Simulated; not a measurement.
# MoSe2 (P6_3/mmc): phonons and vibrational spectra

Wanted: phonon frequencies of MoSe2 (P6_3/mmc) and what follows from them.

Program: an electronic-structure code. Level of theory: DFT PBE, scalar-relativistic, plane waves, PAW; PAW set soft_1. Results are calculated unless marked as measured.

The experiments to compare with:

“Emergence of superconductivity in (NH3)yMxMoSe2 (M: Li, Na and K)” (2016, pmc:4941414) reports for MoSe2, 2H hexagonal, by single-crystal XRD (crystal separated from a vapour-transport-grown agglomeration): lattice constant a (a of pristine MoSe2) 3.289 ± 0.007 Å [piece separated from a vapour-transport agglomeration; fairly large uncertainty]; lattice constant c (c of pristine MoSe2) 12.96 ± 0.03 Å [piece separated from a vapour-transport agglomeration; fairly large uncertainty].

“Raman Scattering with infrared excitation resonant with MoSe2 indirect band gap” (2022, arxiv:2208.02505) reports for MoSe2, 2H, by FTIR transmission, Tauc procedure (commercial single crystal, 300 K): band gap (indirect gap from Tauc analysis of absorbance) 1.16 ± 0.02 eV [Tauc extrapolation of absorbance; indirect phonon-assisted edge, differs from the PL …].

“Molecular beam epitaxial growth of MoSe2 on graphite, CaF2 and graphene” (2014, arxiv:1412.5728) reports for MoSe2, 2H, by Raman, 488 nm (bulk MoSe2 reference, 300 K): Raman mode (E2g(1)) 286.1 cm⁻¹ [weak line in bulk; relatively high laser power, local heating possible].

The database entry behind the starting cell has ideal inner coordinates that were not refined, so it need not match the best structure at ambient conditions.

**1. Set-up**

It takes space group P6_3/mmc (No. 194, hexagonal). Conventional cell: a = 3.288 Å, b = 3.288 Å, c = 12.900 Å, α = 90.00°, β = 90.00°, γ = 120.00°. Nearest to Mo lie 6 Se at 2.49 Å. Nearest to Se lie 3 Mo at 2.49 Å. Farther neighbours and most contacts between anions are not listed.

Structure file:

```cif
data_structure
_symmetry_space_group_name_H-M 'P 1'
_symmetry_Int_Tables_number 1
_cell_length_a 3.2880
_cell_length_b 3.2880
_cell_length_c 12.9000
_cell_angle_alpha 90.000
_cell_angle_beta 90.000
_cell_angle_gamma 120.000
_cell_volume 120.78
loop_
_atom_site_label
_atom_site_type_symbol
_atom_site_fract_x
_atom_site_fract_y
_atom_site_fract_z
_atom_site_occupancy
Mo1 Mo 0.33333 0.66667 0.25000 1
Mo2 Mo 0.66667 0.33333 0.75000 1
Se3 Se 0.33333 0.66667 0.62500 1
Se4 Se 0.66667 0.33333 0.12500 1
Se5 Se 0.33333 0.66667 0.87500 1
Se6 Se 0.66667 0.33333 0.37500 1
```

**2. Coarse relaxation**

The start is far from rest, so a relaxation with loose tolerances brings it close first.

The input, input.yaml:

```yaml
crystal:
  lattice:
    - [3.288, 0.0, 0.0]
    - [-1.644, 2.8474915276, 0.0]
    - [0.0, 0.0, 12.9]
  atoms:
    - { symbol: Mo, position: [0.3333333333, 0.6666666667, 0.25] }
    - { symbol: Mo, position: [0.6666666667, 0.3333333333, 0.75] }
    - { symbol: Se, position: [0.3333333333, 0.6666666667, 0.625] }
    - { symbol: Se, position: [0.6666666667, 0.3333333333, 0.125] }
    - { symbol: Se, position: [0.3333333333, 0.6666666667, 0.875] }
    - { symbol: Se, position: [0.6666666667, 0.3333333333, 0.375] }
kpoints:
  mp_grid: { grid: [9, 9, 2] }
hamiltonian:
  xc: pbe
  pseudopotentials: { kind: paw, paw: { folder: soft_1 } }
scf:
  occupations: { method: gaussian, width: 0.1 }
output:
  forces: true
  stress: true
  eigenvalues: true
relax:
  adjacent_minimum: "off"
  f_tol: 0.05
  max_steps: 80
  cell: { stress_tol: 0.5 }
```

The run is started by

```bash
dft run input.yaml --threads 4 --pin off --max-ram 15360MiB --backend cpu --events-out ev --progress --plain --runs-dir out
```

Numbers of over 12 decimals in the logs are rounded to 6 here.

The log of the run:

```text
The last accepted step is kept in <dir> (removed where the run ends without a failure and the disk answers)
Engine: dft, aarch64-unknown-linux-gnu
Pseudopotentials: kind: paw
Pseudopotential: Mo, paw, valence charge 14, recommended cutoff 420 eV (normal), soft_1/Mo.paw
Pseudopotential: Se, paw, valence charge 16, recommended cutoff 420 eV (normal), soft_1/Se.paw
Functional definition: PBE
  parameter kappa = 0.804
  parameter beta = 0.066725
  exchange = pbe_x(kappa = kappa, mu = beta*pi^2/3)
  correlation = pbe_c(beta = beta)
[...]
F+E_penalty+E_count = -31792.57288197 eV   max|allowed force component| = 1.209e-2 eV/Å   (the final SCF, on the basis selected at the relaxed cell)
  cell:  # Å, volume = 137.7322 Å³
    - [3.321110, 0, 0]
    - [-1.660555, 2.876166, 0]
    - [0, 0, 14.419101]
  atoms:
    - { symbol: Mo, position: [0.333333, 0.666667, 0.250000] }
    - { symbol: Mo, position: [0.666667, 0.333333, 0.750000] }
    - { symbol: Se, position: [0.333333, 0.666667, 0.634357] }
    - { symbol: Se, position: [0.666667, 0.333333, 0.134357] }
    - { symbol: Se, position: [0.333333, 0.666667, 0.865643] }
    - { symbol: Se, position: [0.666667, 0.333333, 0.365643] }
```

Run time: 16 s. Hardware: 4 threads of Arm Neoverse V2, shared host; peak memory 0.57 GiB; 61 s of CPU time.

The steps of the relaxation:

```csv
step,energy less that of the first step (eV),largest force component (eV/Å),pressure (GPa),volume (Å³)
1,0.0000,1.1002,8.02,120.78
2,-0.1390,0.7566,-3.30,129.81
3,-0.2046,0.1582,-0.72,136.42
4,-0.2333,0.0373,0.41,133.67
5,-0.2354,0.0260,0.26,134.88
6,-0.2376,0.0136,0.08,137.73
7,-0.2424,0.0121,0.12,137.73
```

The log counts 1 steps on a newly chosen plane-wave basis, not all of them marked here; energy and pressure can jump at such steps.

Forces are held to the 24 operations that the run works with; a distortion that breaks them can't arise in this run.

```csv
"conventional cell, symmetrised",before,after,change
a (Å),3.288,3.321,+1.0 %
b (Å),3.288,3.321,+1.0 %
c (Å),12.900,14.419,+11.8 %
volume (Å³/atom),20.13,22.96,+14.0 %
```

The atoms that moved most (Å, as changes of fractional coordinates times the final cell):

```csv
atom,dx,dy,dz,length
Se5,0.000,0.000,-0.135,0.135
Se6,0.000,0.000,-0.135,0.135
Se4,0.000,0.000,0.135,0.135
Se3,0.000,0.000,0.135,0.135
```

Final coordinates:

```cif
data_structure
_symmetry_space_group_name_H-M 'P 1'
_symmetry_Int_Tables_number 1
_cell_length_a 3.3211
_cell_length_b 3.3211
_cell_length_c 14.4191
_cell_angle_alpha 90.000
_cell_angle_beta 90.000
_cell_angle_gamma 120.000
_cell_volume 137.73
loop_
_atom_site_label
_atom_site_type_symbol
_atom_site_fract_x
_atom_site_fract_y
_atom_site_fract_z
_atom_site_occupancy
Mo1 Mo 0.33333 0.66667 0.25000 1
Mo2 Mo 0.66667 0.33333 0.75000 1
Se3 Se 0.33333 0.66667 0.63436 1
Se4 Se 0.66667 0.33333 0.13436 1
Se5 Se 0.33333 0.66667 0.86564 1
Se6 Se 0.66667 0.33333 0.36564 1
```

This step gave:

```yaml
pressure: 0.1171 GPa
gap_on_the_k_mesh: 1.356 eV
volume_per_atom: 22.96 Å³
direct_gap_on_mesh: 1.414 eV
```

In this step the volume went from 20.13 to 22.96 Å³/atom.

**3. Bringing the structure to rest**

Harmonic phonons are second derivatives at a point where the forces vanish, and they are wanted at zero stress, so atoms and cell are relaxed first.

The input, input.yaml:

```yaml
crystal:
  lattice:
    - [3.321110035, 0.0, 0.0]
    - [-1.6605550175, 2.876165659, 0.0]
    - [0.0, 0.0, 14.419101355]
  atoms:
    - { symbol: Mo, position: [0.3333333333, 0.6666666667, 0.25] }
    - { symbol: Mo, position: [0.6666666667, 0.3333333333, 0.75] }
    - { symbol: Se, position: [0.3333333333, 0.6666666667, 0.63435719] }
    - { symbol: Se, position: [0.6666666667, 0.3333333333, 0.13435719] }
    - { symbol: Se, position: [0.3333333333, 0.6666666667, 0.86564281] }
    - { symbol: Se, position: [0.6666666667, 0.3333333333, 0.36564281] }
kpoints:
  mp_grid: { grid: [9, 9, 2] }
hamiltonian:
  xc: pbe
  pseudopotentials: { kind: paw, paw: { folder: soft_1 } }
scf:
  occupations: { method: gaussian, width: 0.02 }
output:
  forces: true
  stress: true
  eigenvalues: true
  write_density: true
  write_potential: true
  elf: true
  volumetric_format: npy
relax:
  adjacent_minimum: "off"
  f_tol: 0.005
  max_steps: 80
  cell: { stress_tol: 0.05 }
```

The log of the run:

```text
[...]
Crystal: 6 atoms, lattice volume = 137.732 Å³
Basis set: ecut = 420 eV, 2737 PW (Γ), exchange–correlation on 48×48×200 points (8 copies of the dense FFT grid, shifted against one another)
Bands: 56, of which v1, the nominal top of the filled ones, is band 46 counted from 1 (45 counted from 0)
Symmetry: 24 space group operations
[...]
k-points: 24 of 162
[...]
SCF iter   1: F=—  HF=-31793.926830 eV  |F-HF|=—  |Δ(HF+E_count)|=         —  Δρ=3.92e-2  dr2=5.28e0  ethr=3.10e-3  ⟨swp⟩=6.7  Hψ=4910  notcnv=0
[...]
SCF iter   6: F=—  HF=-31792.572668 eV  |F-HF|=—  |Δ(HF+E_count)|=   1.54e-3  Δρ=2.90e-4  dr2=1.93e-4  ethr=4.12e-6  ⟨swp⟩=2.0  Hψ=1908  notcnv=0  defer=48
[...]
SCF converged after 8 iterations
Free energy (F): -31792.575611 eV
[...]
Internal energy: -31792.575611 eV  (E = F + TS)
E sigma→0 (E₀):  -31792.575611 eV
Fermi energy:    9.750094 eV
[...]
--- Forces (eV/Å), atoms counted from 1 ---
  atom   1  Mo     0.00000000     0.00000000    -0.00000000
  atom   2  Mo     0.00000000    -0.00000000     0.00000000
  atom   3  Se     0.00000000     0.00000000    -0.00401515
  atom   4  Se     0.00000000    -0.00000000    -0.00401515
  atom   5  Se    -0.00000000     0.00000000     0.00401515
  atom   6  Se     0.00000000    -0.00000000     0.00401515
  max |Σ_I F_I| component: 1.62e-17 eV/Å
--- Stress (GPa, compression-positive) ---
        0.020539       0.000000       0.000000
        0.000000       0.020539       0.000000
        0.000000       0.000000       0.039369
  P = ⅓ Tr σ = 0.0268 GPa (0.268 kbar)
--- Band table (eV; the first three rows and the last of 24) ---
  k-point 0: bands = [... 42 lower, 7.8647, 7.8647, 8.5515, 9.0126, 11.8381, 11.8381, 11.8458, 11.8458, ... 6 higher]
  k-point 1: bands = [... 42 lower, 7.8626, 7.8626, 8.8459, 8.8459, 11.8418, 11.8418, 11.8418, 11.8418, ... 6 higher]
  k-point 2: bands = [... 42 lower, 7.9265, 8.2525, 8.5381, 8.8774, 11.3697, 11.4212, 11.4989, 11.5771, ... 6 higher]
  k-point 23: bands = [... 42 lower, 6.9082, 6.9082, 9.0163, 9.0163, 10.4647, 10.4647, 11.5941, 11.5941, ... 6 higher]
--- Relaxed structure (5 steps of the walk, 5 accepted, 1 SCFs on fresh bases) ---
[...]
cell:  # Å, volume = 143.8109 Å³
    - [3.320288, 0, 0]
    - [-1.660144, 2.875454, 0]
    - [0, 0, 15.062939]
  atoms:
    - { symbol: Mo, position: [0.333333, 0.666667, 0.250000] }
    - { symbol: Mo, position: [0.666667, 0.333333, 0.750000] }
    - { symbol: Se, position: [0.333333, 0.666667, 0.639228] }
    - { symbol: Se, position: [0.666667, 0.333333, 0.139228] }
    - { symbol: Se, position: [0.333333, 0.666667, 0.860772] }
    - { symbol: Se, position: [0.666667, 0.333333, 0.360772] }
```

Elapsed: 15 s, on 4 threads; peak memory 0.58 GiB.

Step by step:

```csv
step,energy less that of the first step (eV),largest force component (eV/Å),pressure (GPa),volume (Å³)
1,0.0000,0.0121,0.12,137.73
2,-0.0005,0.0153,-0.01,138.40
3,-0.0014,0.0074,-0.17,141.39
4,-0.0018,0.0036,0.11,143.71
5,-0.0018,0.0044,0.03,143.81
6,-0.0027,0.0040,0.03,143.81
```

The log counts 1 steps on a newly chosen plane-wave basis, not all of them marked here; energy and pressure can jump at such steps.

Forces are held to the 24 operations that the run works with; a distortion that breaks them can't arise in this run.

```csv
"conventional cell, symmetrised",before,after,change
a (Å),3.321,3.320,-0.0 %
b (Å),3.321,3.320,-0.0 %
c (Å),14.419,15.063,+4.5 %
volume (Å³/atom),22.96,23.97,+4.4 %
```

The atoms that moved most (Å, as changes of fractional coordinates times the final cell):

```csv
atom,dx,dy,dz,length
Se3,0.000,0.000,0.073,0.073
Se6,0.000,0.000,-0.073,0.073
Se4,0.000,0.000,0.073,0.073
Se5,0.000,0.000,-0.073,0.073
```

This step gave:

* pressure: 0.02682 GPa
* gap on the k-mesh: 1.428 eV
* volume per atom: 23.97 Å³
* direct gap on mesh: 1.428 eV

Electrostatic potential energy in the ac plane at fractional y = 0.333, with atoms of Mo and Se within 0.2 Å of it. With pseudopotentials it is smooth inside the atoms' cores, unlike the true potential.

Ten even steps from '_' (-37 eV) to '@' (14 eV), each cell a mean:
```
@@@@@@@@@@@@@@@@@@@@@@@@@@@@@@@@@@
@@@@@@@@@@@@@@@@@@@@@@@@@@@@@@@@@@
%%%%####%%%%%%@@@@@@@@@@@@@@@@@@@@
%%##########%%%%@@@@@@@@@@@@@@@@%%
%%%%%%%%%%%%%%##**++==----==++##%%
##%%@@@@@@%%##==______________..++
%%%%@@@@@@%%##++::__________..--**
%%%%%%%%%%%%%%%%%%##********##%%%%
%%##########%%@@@@@@@@@@@@@@@@@@%%
@@%%%%%%%%%%@@@@@@@@@@@@@@@@@@@@@@
@@@@@@@@@@@@@@@@@@@@@@@@@@@@@@@@@@
@@@@@@@@@@@@@@@@@@@@@@@@@@@@@@@@@@
@@@@@@@@@@@@@@@@@@@@@@@@@@@@@@@@@@
@@@@@@@@@@@@@@@@%%%%%%####%%%%@@@@
%%@@@@@@@@@@%%**++**##%%%%##++**##
%%@@@@@@@@%%%%**++##@@@@@@%%**++**
%%%%%%%%%%%%%%%%##************##%%
####******####%%%%@@@@@@@@@@@@%%%%
%%####**####%%%%%%%%%%%%%%%%%%%%%%
%%%%%%%%%%%%%%##**++********++**##
%%@@@@@@@@%%##++++##@@@@@@@@**++**
@@@@@@@@@@@@%%##****************%%
@@@@@@@@@@@@@@@@@@@@@@%%%%@@@@@@@@
@@@@@@@@@@@@@@@@@@@@@@@@@@@@@@@@@@
```
Columns run along a (3.3 Å; values clipped at the 3rd and 97th percentile), rows up along c (15.1 Å). Atoms in or near the plane, at fractional coordinates: Mo at (0.67, 0.75), Se at (0.67, 0.14), Se at (0.67, 0.36).

ELF in the ac plane at fractional y = 0.333, with atoms of Mo and Se within 0.2 Å of it. It is the smooth field of the valence electrons, not physical close to the nuclei.

Values, 24 rows by 14 columns, each cell a mean:
```
0.10 0.15 0.19 0.18 0.13 0.07 0.03 0.01 0.01 0.01 0.01 0.01 0.02 0.04
0.48 0.60 0.65 0.63 0.54 0.38 0.21 0.09 0.04 0.02 0.02 0.05 0.12 0.27
0.65 0.71 0.73 0.72 0.68 0.57 0.41 0.24 0.14 0.10 0.10 0.17 0.31 0.50
0.66 0.69 0.69 0.69 0.67 0.60 0.48 0.33 0.23 0.19 0.20 0.26 0.39 0.55
0.42 0.52 0.56 0.55 0.47 0.35 0.29 0.33 0.42 0.48 0.45 0.37 0.29 0.30
0.20 0.25 0.31 0.29 0.21 0.26 0.50 0.67 0.66 0.54 0.59 0.68 0.61 0.37
0.22 0.30 0.37 0.35 0.26 0.24 0.41 0.60 0.66 0.64 0.65 0.65 0.51 0.30
0.54 0.61 0.63 0.62 0.58 0.46 0.34 0.28 0.29 0.32 0.31 0.27 0.29 0.39
0.67 0.70 0.70 0.70 0.68 0.61 0.49 0.33 0.22 0.18 0.19 0.25 0.40 0.56
0.63 0.71 0.73 0.72 0.66 0.53 0.35 0.19 0.09 0.06 0.07 0.12 0.25 0.44
0.36 0.48 0.54 0.52 0.43 0.27 0.14 0.06 0.02 0.01 0.02 0.03 0.08 0.18
0.03 0.06 0.07 0.07 0.05 0.02 0.01 0.01 0.01 0.02 0.01 0.01 0.01 0.02
0.08 0.02 0.01 0.01 0.05 0.15 0.29 0.42 0.52 0.57 0.55 0.48 0.36 0.22
0.41 0.14 0.05 0.07 0.27 0.59 0.77 0.85 0.88 0.88 0.88 0.86 0.82 0.71
0.60 0.31 0.13 0.18 0.46 0.72 0.79 0.75 0.63 0.54 0.58 0.70 0.78 0.77
0.62 0.38 0.21 0.27 0.51 0.71 0.73 0.61 0.35 0.19 0.25 0.48 0.69 0.74
0.38 0.21 0.15 0.17 0.29 0.49 0.62 0.66 0.63 0.59 0.61 0.65 0.66 0.58
0.20 0.25 0.30 0.29 0.24 0.21 0.23 0.27 0.28 0.29 0.29 0.28 0.25 0.21
0.21 0.21 0.22 0.22 0.21 0.25 0.33 0.39 0.41 0.42 0.42 0.41 0.37 0.29
0.49 0.28 0.17 0.20 0.38 0.61 0.71 0.69 0.60 0.52 0.55 0.65 0.71 0.68
0.63 0.38 0.20 0.26 0.52 0.72 0.74 0.60 0.33 0.16 0.22 0.46 0.69 0.75
0.56 0.26 0.10 0.14 0.42 0.71 0.80 0.82 0.78 0.74 0.75 0.80 0.82 0.77
0.30 0.09 0.03 0.05 0.18 0.47 0.69 0.80 0.85 0.87 0.86 0.83 0.76 0.60
0.03 0.01 0.01 0.01 0.02 0.05 0.12 0.20 0.28 0.32 0.30 0.25 0.16 0.08
```
Columns run along a (3.3 Å), rows up along c (15.1 Å). Atoms in or near the plane, at fractional coordinates: Mo at (0.67, 0.75), Se at (0.67, 0.14), Se at (0.67, 0.36).

Valence density in the ac plane at fractional y = 0.333, with atoms of Mo and Se within 0.2 Å of it. It is the smooth field of the valence electrons, not physical close to the nuclei.

Ten steps, logarithmic in the rise over the least value, from '0' (0 e/Å³) to '9' (39 e/Å³), each cell a mean:
```
00000000000000000
00000000000000000
11111110000000000
11111111100000011
11111111223333211
11000112456665532
11001112345555432
11111111112222111
11111111000000001
01111100000000000
00000000000000000
00000000000000000
00000000000000000
00000000111111100
10000011246775321
11000112358997422
11111111122332211
11222111111111111
11111111111111111
11000111234554221
11000112358997422
00000011234554211
00000000001111000
00000000000000000
```
Columns run along a (3.3 Å), rows up along c (15.1 Å). Atoms in or near the plane, at fractional coordinates: Mo at (0.67, 0.75), Se at (0.67, 0.14), Se at (0.67, 0.36).

In this step the volume went from 22.96 to 23.97 Å³/atom.

**4. Tight relaxation**

Phonons need a cell at rest on their own settings, so the relaxation is repeated with tight tolerances on forces and stress, using the mesh and the filling of the phonon run that follows.

The input, input.yaml:

```yaml
crystal:
  lattice:
    - [3.3202878138, 0.0, 0.0]
    - [-1.6601439069, 2.8754535947, 0.0]
    - [0.0, 0.0, 15.0629393573]
  atoms:
    - { symbol: Mo, position: [0.3333333333, 0.6666666667, 0.25] }
    - { symbol: Mo, position: [0.6666666667, 0.3333333333, 0.75] }
    - { symbol: Se, position: [0.3333333333, 0.6666666667, 0.6392281415] }
    - { symbol: Se, position: [0.6666666667, 0.3333333333, 0.1392281415] }
    - { symbol: Se, position: [0.3333333333, 0.6666666667, 0.8607718585] }
    - { symbol: Se, position: [0.6666666667, 0.3333333333, 0.3607718585] }
kpoints:
  mp_grid: { grid: [9, 9, 2] }
hamiltonian:
  xc: pbe
  pseudopotentials: { kind: paw, paw: { folder: soft_1 } }
scf:
  occupations: { method: fixed }
output:
  forces: true
  stress: true
  eigenvalues: true
relax:
  adjacent_minimum: "off"
  f_tol: 0.001
  max_steps: 60
  cell: { stress_tol: 0.01 }
```

The log of the run:

```text
[...]
Crystal: 6 atoms, lattice volume = 143.811 Å³
Basis set: ecut = 420 eV, 2847 PW (Γ), exchange–correlation on 48×48×216 points (8 copies of the dense FFT grid, shifted against one another)
Bands: 56, of which v1, the nominal top of the filled ones, is band 46 counted from 1 (45 counted from 0)
Symmetry: 24 space group operations
[...]
k-points: 24 of 162
[...]
cell:  # Å, volume = 144.4306 Å³
    - [3.320447, 0, 0]
    - [-1.660223, 2.875591, 0]
    - [0, 0, 15.126396]
  atoms:
    - { symbol: Mo, position: [0.333333, 0.666667, 0.25] }
    - { symbol: Mo, position: [0.666667, 0.333333, 0.75] }
    - { symbol: Se, position: [0.333333, 0.666667, 0.639681] }
    - { symbol: Se, position: [0.666667, 0.333333, 0.139681] }
    - { symbol: Se, position: [0.333333, 0.666667, 0.860319] }
    - { symbol: Se, position: [0.666667, 0.333333, 0.360319] }
[key lines of the parts left out:]
SCF converged after 8 iterations
Free energy (F): -31792.575640 eV
Fermi energy:    8.973979 eV
P = ⅓ Tr σ = 0.0013 GPa (0.013 kbar)
```

The job ended after 17 s (4 threads; peak memory 0.59 GiB; 67 s of CPU time).

Relaxation path:

```csv
step,energy less that of the first step (eV),largest force component (eV/Å),pressure (GPa),volume (Å³)
1,0.0000,0.0040,0.03,143.81
2,0.0000,0.0042,-0.02,143.87
3,0.0000,0.0003,0.00,143.90
4,0.0000,0.0010,0.01,143.94
5,0.0000,0.0002,0.00,144.08
6,0.0001,0.0004,0.00,144.43
7,0.0000,0.0004,0.00,144.43
```

The log counts 1 steps on a newly chosen plane-wave basis, not all of them marked here; energy and pressure can jump at such steps.

Forces are held to the 24 operations that the run works with; a distortion that breaks them can't arise in this run.

```csv
"conventional cell, symmetrised",before,after,change
a (Å),3.320,3.320,+0.0 %
b (Å),3.320,3.320,+0.0 %
c (Å),15.063,15.126,+0.4 %
volume (Å³/atom),23.97,24.07,+0.4 %
```

The relaxed structure:

```cif
data_structure
_symmetry_space_group_name_H-M 'P 1'
_symmetry_Int_Tables_number 1
_cell_length_a 3.3204
_cell_length_b 3.3204
_cell_length_c 15.1264
_cell_angle_alpha 90.000
_cell_angle_beta 90.000
_cell_angle_gamma 120.000
_cell_volume 144.43
loop_
_atom_site_label
_atom_site_type_symbol
_atom_site_fract_x
_atom_site_fract_y
_atom_site_fract_z
_atom_site_occupancy
Mo1 Mo 0.33333 0.66667 0.25000 1
Mo2 Mo 0.66667 0.33333 0.75000 1
Se3 Se 0.33333 0.66667 0.63968 1
Se4 Se 0.66667 0.33333 0.13968 1
Se5 Se 0.33333 0.66667 0.86032 1
Se6 Se 0.66667 0.33333 0.36032 1
```

Numbers from this step:

```
pressure           : 0.001254 GPa
gap on the k-mesh  : 1.429 eV
volume per atom    : 24.07 Å³
direct gap on mesh : 1.429 eV
```

The largest force component left is 0.39 meV/Å and the pressure is 0.001 GPa, within the tolerances set. The cell now holds 24.07 Å³/atom.

(Continued in part 2 of 2.)

[Logs are printed without paths, hosts, clocks, repeated set-up lines and the standing remarks that a program may print on its own settings, such as how far it seeks lower states.]

[Hosts, paths, dates, database ids (printed as entryN), source tags and the programs' standing remarks are cut or masked in the printed files.]
